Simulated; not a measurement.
Sr4P2O (I4/mmm) as a reference phase. It takes space group I4/mmm (No. 139, tetragonal). The conventional cell has a = 4.761 Å, b = 4.761 Å, c = 15.822 Å, α = 90.00°, β = 90.00°, γ = 90.00°. Nearest to Sr lie 1 O at 2.77 Å and 5 P at 3.01 to 3.43 Å. Nearest to Sr lie 2 O at 2.38 Å and 4 P at 3.20 Å. Nearest to P lie 9 Sr at 3.01 to 3.43 Å. O has 6 Sr at 2.38 to 2.77 Å nearest. Farther neighbours and most contacts between anions are not listed. The calculation used plane-wave PAW DFT, PBEsol; relaxation of a reference phase for chemical potentials; PAW set soft_1, with cutoff 420 eV, 8×8×8 k-mesh, smearing width 0.01 eV, PAW set soft 1. The formation energy from Sr (fcc), P (black phosphorus) and O (O2 molecule) is -1.592 eV/atom. The volume per atom, start and end is 26.48 and 25.61 Å³ and the cell vectors at the end, lengths are 8.597, 8.597, 8.597 Å. It took 1 run, 9 s in all on 8 threads of Arm Neoverse V2, shared host (the runs of this entry). The cell shrank by 3.3 % in volume. The energy per atom is on the program's own zero and has a meaning only in differences between runs alike.

```xyz
7
Lattice="-2.3803 2.3803 7.9108 2.3803 -2.3803 7.9108 2.3803 2.3803 -7.9108" Properties=species:S:1:pos:R:3 pbc="T T T"
Sr    0.0000    0.0000   10.6815
Sr    0.0000    0.0000    5.1401
Sr    0.0000    2.3803    0.0000
Sr    2.3803    0.0000    0.0000
P     0.0000    0.0000   13.6871
P     0.0000    0.0000    2.1345
O     0.0000    0.0000    7.9108
```

[Logs are printed without paths, hosts, clocks, repeated set-up lines and the standing remarks that a program may print on its own settings, such as how far it seeks lower states.]

[Hosts, paths, dates, database ids (printed as entryN), source tags and the programs' standing remarks are cut or masked in the printed files.]
